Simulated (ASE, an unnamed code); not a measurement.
# Void in ZrH (64 atoms): cost and accuracy of settings

One fixed geometry of void in ZrH (64 atoms) is solved on a ladder of settings. A setting counts as converged where the r.m.s. difference of forces stays under 1 % of the r.m.s. force.

Calculated with the unnamed code; Kohn-Sham DFT, PBE, PAW (set soft_2), plane waves.

Report form: the programs' logs are mostly left out.

### Step 1. Starting point

The cell holds 64 atoms: 32 Zr and 32 H. Its edges and angles: a = 9.728 Å, b = 9.728 Å, c = 9.896 Å, α = 90.0°, β = 90.0°, γ = 90.0°. It derives from ZrH (P4_2/mmc, COD entry), repeated 3×3×2. P4_2/mmc (COD entry) ZrH (cell 3.243, 3.243, 4.948, 90, 90, 90), 3 x 3 x 2 conventional cells, the 4 Zr, 4 H nearest the centre removed; not relaxed, displaced by a Gaussian of 0.02 Å. Nearest the centre at fractional (0.547, 0.545, 0.519): H55 at 2.77 Å, H41 at 2.79 Å, Zr62 at 3.03 Å, Zr37 at 3.11 Å, H39 at 3.15 Å, H35 at 3.23 Å, Zr34 at 3.44 Å, Zr43 at 3.47 Å.

What the set-up can't give: The main run has no spin polarisation, so any moments at edges, vacancies or dangling bonds can't form in it.

### Step 2. Plane-wave single point

This run is the reference for what follows, at a cutoff of 420 eV.

Input file input.yaml:

```yaml
crystal:
  lattice:
    - [9.7284, 0.0, 0.0]
    - [0.0, 9.7284, 0.0]
    - [0.0, 0.0, 9.896]
  atoms:
    - { symbol: Zr, position: [0.0004, 0.16229, 0.99945] }
    - { symbol: Zr, position: [0.16852, 0.99972, 0.25136] }
    - { symbol: H, position: [0.00019, 0.00028, 0.3745] }
    - { symbol: H, position: [0.00196, 0.99952, 0.12541] }
    - { symbol: Zr, position: [0.99999, 0.16331, 0.50272] }
    - { symbol: Zr, position: [0.16446, 0.00364, 0.7505] }
    - { symbol: H, position: [0.99741, 0.0003, 0.87502] }
    - { symbol: H, position: [0.00249, 0.99636, 0.62858] }
[... 52 atom lines left out ...]
    - { symbol: H, position: [0.66568, 0.66435, 0.12535] }
    - { symbol: Zr, position: [0.66664, 0.83261, 0.50383] }
    - { symbol: Zr, position: [0.83166, 0.66465, 0.75188] }
    - { symbol: H, position: [0.66696, 0.66902, 0.87553] }
kpoints:
  mp_grid: { grid: [2, 2, 2] }
hamiltonian:
  xc: pbe
scf:
  occupations: { method: fermi_dirac, width: 0.025 }
output:
  forces: true
  stress: true
  populations: true
  dos:
    method: { smearing: { sigma: 0.08 } }
    de: 0.1
    projected: { site_lists: { H: [H], Zr: [Zr] } }
  eigenvalues: true
  write_density: true
  write_potential: true
  volumetric_format: npy
  elf: true
```

Run with:

```
$ dft run input.yaml --threads 4 --pin off --max-ram 8192MiB --backend cpu --events-out ev --progress --plain --runs-dir out
```

Elapsed: 78 s, on 4 threads of AMD EPYC 7R43, shared host; peak memory 5.5 GiB.

Read from the output:

```
free energy                             : -134406.9929 eV
free energy per atom                    : -2100.1093 eV/atom
SCF cycles                              : 9
pressure                                : -1.431 GPa
r.m.s. force component                  : 0.319 eV/Å
longest force                           : 1.713 eV/Å
Fermi energy                            : 11 eV
levels partly filled by over 2 per cent : 39
spilling of the projection              : 0.006481
```

The r.m.s. force component of 0.32 eV/Å and the pressure of -1.4 GPa set the scale for the differences below.

### Step 3. JTH PAW set (990 eV)

The potentials are swapped, which tests an error that a higher cutoff doesn't remove. Both sets freeze the same number of core electrons. Besides, the cutoff goes from 420 to 990 eV.

This step: Kohn-Sham DFT, PBE, PAW (jth set), plane waves (unnamed code).

input.yaml, the sections that differ from step 2:

```yaml
hamiltonian:
  xc: pbe
  pseudopotentials: { kind: paw, source: jth }
output:
  forces: true
  stress: true
  populations: intrinsic
  dos:
    method: { smearing: { sigma: 0.15 } }
    de: 0.1
    projected: { site_lists: { H: [H], Zr: [Zr] } }
  eigenvalues: true
# crystal, kpoints, scf: as in step 2
```

Wall time 5.5 min (4 threads); peak memory 7.4 GiB; 20 min of CPU time.

The program notes that it cut back its work space to fit the memory limit. Further notices: radial quadrature taken.

Keys that differ from the reference: hamiltonian.pseudopotentials.kind = "paw" and hamiltonian.pseudopotentials.source = "jth".

Forces differ from the reference by 0.65 meV/Å r.m.s., 0.21 % of their size. It took 5.5 min and 11 cycles; the reference's time can't be set against it, since the two runs asked for unlike analyses.

### Step 4. Γ point alone

Dropping to Γ tests how far the cell itself samples the zone.

This step: Kohn-Sham DFT, PBE, PAW (set soft_2), plane waves (unnamed code).

input.yaml, the sections that differ from step 3:

```yaml
kpoints:
  mp_grid: { grid: [1, 1, 1] }
hamiltonian:
  xc: pbe
output:
  forces: true
  stress: true
  populations: intrinsic
  dos:
    method: { smearing: { sigma: 0.1 } }
    de: 0.1
    projected: { site_lists: { H: [H], Zr: [Zr] } }
  eigenvalues: true
# crystal, scf: as in step 3
```

Run time: 14 s. Hardware: 4 threads; peak memory 1.2 GiB; 48 s of CPU time.

Forces differ from the reference by 89 meV/Å r.m.s., 28 % of their size, far over a tolerance of 1 %; the energy by +6.0 meV/atom and the pressure by -0.15 GPa. The setting is coarser than the default on purpose.

### Step 5. K-mesh 3×3×3

A denser mesh tests the sampling of the Brillouin zone.

input.yaml, as its differences from that of step 4:

```diff
@@ -8,3 +8,3 @@
 kpoints:
-  mp_grid: { grid: [1, 1, 1] }
+  mp_grid: { grid: [3, 3, 3] }
 hamiltonian:
@@ -18,3 +18,3 @@
   dos:
-    method: { smearing: { sigma: 0.1 } }
+    method: { smearing: { sigma: 0.08 } }
     de: 0.1
```

It took 4.9 min on 4 threads; peak memory 5.7 GiB.

Forces differ from the reference by 19 meV/Å r.m.s., 5.9 % of their size, far over a tolerance of 1 %; the energy by -2.3 meV/atom and the pressure by -0.027 GPa. It took 4.9 min and 10 cycles; the reference's time can't be set against it, since the two runs asked for unlike analyses. This is the tighter run, so the reference isn't converged in this setting (nor is this run shown to be).

### Step 6. Cutoff 250 eV

A lower cutoff means fewer plane waves; the question is what that does to the forces. It goes from 420 to 250 eV.

input.yaml, the sections that differ from step 5:

```yaml
kpoints:
  mp_grid: { grid: [2, 2, 2] }
output:
  forces: true
  stress: true
  populations: true
  dos:
    method: { smearing: { sigma: 0.1 } }
    de: 0.1
    projected: { site_lists: { H: [H], Zr: [Zr] } }
  eigenvalues: true
basis:
  ecutwfc: "250 eV"
# crystal, hamiltonian, scf: as in step 5
```

Wall time 41 s (4 threads); peak memory 3 GiB; 2.6 min of CPU time.

The program notes that the cutoff lies under the one recommended for these potentials.

Forces differ from the reference by 10 meV/Å r.m.s., 3.2 % of their size, over a tolerance of 1 %; the energy by +121 meV/atom and the pressure by +0.14 GPa. The setting is coarser than the default on purpose.

### Step 7. Support functions low

With localised support functions most steps grow linearly with size, though the diagonalisation grows faster unless the density matrix is cut; this run measures error and cost at this size. The level low gives here a grid of 48×48×48 points and a radius of 3.72 Å.

This step: Kohn-Sham DFT, PBE, PAW (set soft_2), localised support functions (low) (unnamed code).

input.yaml, the sections that differ from step 6:

```yaml
scf:
  occupations: { method: fermi_dirac, width: 0.025 }
  eigensolver: { kind: { support_functions: { accuracy: low } } }
  max_iter: 150
output:
  forces: true
  stress: true
# crystal, kpoints, hamiltonian: as in step 6
# basis: removed
```

It took 1.9 min on 4 threads; peak memory 1.9 GiB; 7 min of CPU time.

The program notes that the band table was not solved further than the SCF left it and it switched symmetry off.

Keys that differ from the reference: support_functions.accuracy = "low" and scf.max_iter = 150.

Forces differ from the reference by 0.91 meV/Å r.m.s., 0.29 % of their size, well within a tolerance of 1 %; the energy by -1.3 meV/atom. It took 1.9 min and 11 cycles; the reference's time can't be set against it, since the two runs asked for unlike analyses.

### Step 8. Dispersion D4

Semilocal functionals miss long-range dispersion, so a term for it is added. Such a term doesn't depend on the density, so the levels stay.

This step: Kohn-Sham DFT, PBE+D4, PAW (set soft_2), plane waves (unnamed code).

input.yaml, the sections that differ from step 7:

```yaml
hamiltonian:
  xc: pbe
  dispersion: d4
scf:
  occupations: { method: fermi_dirac, width: 0.025 }
output:
  forces: true
  stress: true
  populations: true
  dos:
    method: { smearing: { sigma: 0.08 } }
    de: 0.1
    projected: { site_lists: { H: [H], Zr: [Zr] } }
  eigenvalues: true
# crystal, kpoints: as in step 7
```

Elapsed: 90 s, on 4 threads; peak memory 5.5 GiB; 5.6 min of CPU time.

Forces differ from the reference by 6.3 meV/Å r.m.s., 2.0 % of their size; the pressure by -1.6 GPa.

### Step 9. Cutoff 500 eV

A higher cutoff tests whether the basis of the reference is converged. It goes from 420 to 500 eV.

This step: Kohn-Sham DFT, PBE, PAW (set soft_2), plane waves (unnamed code).

input.yaml, the sections that differ from step 8:

```yaml
hamiltonian:
  xc: pbe
output:
  forces: true
  stress: true
  populations: true
  dos:
    method: { smearing: { sigma: 0.1 } }
    de: 0.1
    projected: { site_lists: { H: [H], Zr: [Zr] } }
  eigenvalues: true
basis:
  ecutwfc: "500 eV"
# crystal, kpoints, scf: as in step 8
```

It took 2 min on 4 threads; peak memory 6.5 GiB.

Forces differ from the reference by 0.32 meV/Å r.m.s., 0.10 % of their size, well within a tolerance of 1 %; the energy by -0.97 meV/atom. It took 2 min and 9 cycles; the reference's time can't be set against it, since the two runs asked for unlike analyses.

### Step 10. All settings compared

Differences are against the plane-wave reference (Kohn-Sham DFT, PBE, PAW (set soft_2), plane waves), whose r.m.s. force component is 0.319 eV/Å. Energies are set beside the reference only for runs with its functional, potentials and electron count. The program adds a Pulay correction for the finite basis to its stress, so pressure follows the cutoff otherwise than in a code without one. Times are for 4 threads of AMD EPYC 7R43, shared host. The reference's time includes the DOS, ELF and grids, which some other runs skip.

| run | Δ force, r.m.s. (meV/Å) | share of r.m.s. force (%) | Δ energy (meV/atom) | Δ pressure (GPa) | cycles | time | host memory (GiB) |
| --- | --- | --- | --- | --- | --- | --- | --- |
| reference | - | - | - | - | 9 | 78 s | 5.5 |
| JTH PAW set (990 eV) | 0.654 | 0.205 | - | -0.0175 | 11 | 5.5 min | 7.4 |
| Γ point alone | 89.3 | 28.0 | 6.03 | -0.151 | 9 | 14 s | 1.2 |
| k-mesh 3×3×3 | 19.0 | 5.95 | -2.31 | -0.0272 | 10 | 4.9 min | 5.7 |
| cutoff 250 eV | 10.3 | 3.24 | 121 | 0.143 | 9 | 41 s | 3.0 |
| support functions low | 0.914 | 0.286 | -1.26 | -0.003 | 11 | 1.9 min | 1.9 |
| dispersion D4 | 6.32 | 1.98 | - | -1.59 | 9 | 90 s | 5.5 |
| cutoff 500 eV | 0.324 | 0.102 | -0.965 | -0.0073 | 9 | 2 min | 6.5 |

### Step 11. The reference in detail

With the settings judged, the reference run is read for its physics.

Neighbours are counted within 2.48 Å (H-Zr).

Length of the force by element and coordination:

| element | coordination | atoms | mean length of the force (eV/Å) | spread | least | most |
| --- | --- | --- | --- | --- | --- | --- |
| H | all | 32 | 0.264 | 0.114 | 0.0551 | 0.540 |
| H | 2 | 1 | 0.290 | 0 | 0.290 | 0.290 |
| H | 3 | 7 | 0.270 | 0.112 | 0.118 | 0.483 |
| H | 4 | 24 | 0.261 | 0.117 | 0.0551 | 0.540 |
| Zr | all | 32 | 0.655 | 0.314 | 0.212 | 1.71 |
| Zr | 2 | 1 | 0.527 | 0 | 0.527 | 0.527 |
| Zr | 3 | 7 | 0.673 | 0.288 | 0.228 | 1.17 |
| Zr | 4 | 24 | 0.655 | 0.326 | 0.212 | 1.71 |

Löwdin charges by element and coordination (they lack the spilled electrons, 0.042 e an atom on average):

| element | coordination | atoms | mean charge (e) | spread | least | most |
| --- | --- | --- | --- | --- | --- | --- |
| H | all | 32 | -0.180 | 0.0188 | -0.249 | -0.152 |
| H | 2 | 1 | -0.249 | 0 | -0.249 | -0.249 |
| H | 3 | 7 | -0.202 | 0.0047 | -0.211 | -0.197 |
| H | 4 | 24 | -0.171 | 0.0068 | -0.180 | -0.152 |
| Zr | all | 32 | 0.264 | 0.0368 | 0.195 | 0.383 |
| Zr | 2 | 1 | 0.195 | 0 | 0.195 | 0.195 |
| Zr | 3 | 7 | 0.271 | 0.0312 | 0.216 | 0.328 |
| Zr | 4 | 24 | 0.265 | 0.0361 | 0.199 | 0.383 |

States in the cell by windows of 1 eV, zero at the Fermi level; the larger projections on atomic orbitals stand beside the total:

| from (eV) | to (eV) | total | Zr d | H s | Zr s |
| --- | --- | --- | --- | --- | --- |
| -18 | -9 | 0.0 | 0.0 | 0.0 | 0.0 |
| -9 | -8 | 0.5 | 0.1 | 0.2 | 0.3 |
| -8 | -7 | 7.6 | 1.5 | 3.2 | 2.8 |
| -7 | -6 | 20.1 | 6.7 | 9.3 | 3.5 |
| -6 | -5 | 17.9 | 5.8 | 9.7 | 1.6 |
| -5 | -4 | 14.0 | 3.3 | 8.7 | 1.4 |
| -4 | -3 | 3.8 | 0.9 | 2.5 | 0.3 |
| -3 | -2 | 17.2 | 13.2 | 0.4 | 3.4 |
| -2 | -1 | 42.0 | 34.9 | 0.8 | 5.0 |
| -1 | 0 | 38.6 | 33.5 | 0.3 | 2.7 |
| 0 | 1 | 44.8 | 40.1 | 0.4 | 2.1 |
| 1 | 2 | 40.4 | 37.5 | 0.3 | 1.2 |

The curve was stored every 0.10 eV, coarse against its broadening of 0.08 eV, so these counts are rough.

The stored curve holds about 162 of the 416 electrons; the rest, give or take the few that broadening carries across the Fermi level, lie in deeper levels below its range.

The levels nearest the highest filled one (over half full), pooled over k-points and spins:

| level less the highest filled one (eV) | occupation |
| --- | --- |
| -0.0407 | 1.68 |
| -0.0355 | 1.62 |
| -0.0216 | 1.42 |
| -0.0169 | 1.34 |
| -0.0103 | 1.22 |
| 0 | 1.02 |
| 0.0018 | 0.983 |
| 0.0094 | 0.833 |
| 0.0234 | 0.578 |
| 0.0241 | 0.568 |
| 0.0338 | 0.423 |
| 0.0384 | 0.365 |

ELF in the ab plane at fractional z = 0.519, through the centre, with atoms of Zr within 0.45 Å of it. It is the smooth field of the valence electrons, not physical close to the nuclei.

Ten even steps from '_' (0.01) to '@' (0.79), each cell a mean:
```
....::==****==::......::==****--::....::--++**++--::..
++--..::====::::==++--..::++==::::==++--::--++--..::++
@@@@==..--::::##@@@@@@==::==--::##@@@@@@++::--::::##@@
++@@##::::::==@@##==@@##------==@@**==@@##::::::==@@##
##@@**::--::==@@%%**@@##------==@@%%##@@**::::::==@@%%
%%**--::==--::++@@@@%%==::----::**@@@@##--::==--::++%%
::::::==**++::..::--::__..----....----::::==##++--..::
::::--++##**--..________..::::..____..::++%%%%##==--::
::::::==****==::....______..........--++##%%%%**--::::
**==::::--==--::....__________....::==++****++--..--++
@@@@++....::::..________________....::--====::..::%%@@
==@@##..__....____________________....::::::..__==@@**
##@@**..__....____________________......::::..__--@@%%
%%**--..::::..____________..............::--::..::++%%
::::::--==--::..........::------::......::==++==::::::
::::--++**==::..........--++++--::......::++####++--::
..::--++**++::..........--****--..______..==####==::..
++--::--++==..::==++==..::++++::::++**==..::**++::::==
@@@@==::----::##@@@@@@++::==--::##@@@@@@++::----::##@@
==@@##::::::--@@##==@@%%::::::--@@##==%%%%::::::==@@##
**@@##::::::--%%@@##@@##::::::--@@@@##@@##::::::--@@%%
@@##--..----..==%%@@##--..----..==%%%%##--::--::::++@@
::::..--++++::..::::....--++++::....::....--++==::..::
::::--==****==--::::::--++****==::::::::--++**++--::::
```
Columns run along a (9.7 Å), rows up along b (9.7 Å). Atoms in or near the plane, at fractional coordinates: Zr at (0.00, 0.16), Zr at (0.00, 0.50), Zr at (0.00, 0.83), Zr at (0.34, 0.17), Zr at (0.33, 0.83), Zr at (0.67, 0.17), Zr at (0.67, 0.83).

[end of part 1 of 2]

[Logs are printed without paths, hosts, clocks, repeated set-up lines and the standing remarks that a program may print on its own settings, such as how far it seeks lower states.]

[Hosts, paths, dates, database ids (printed as entryN), source tags and the programs' standing remarks are cut or masked in the printed files.]
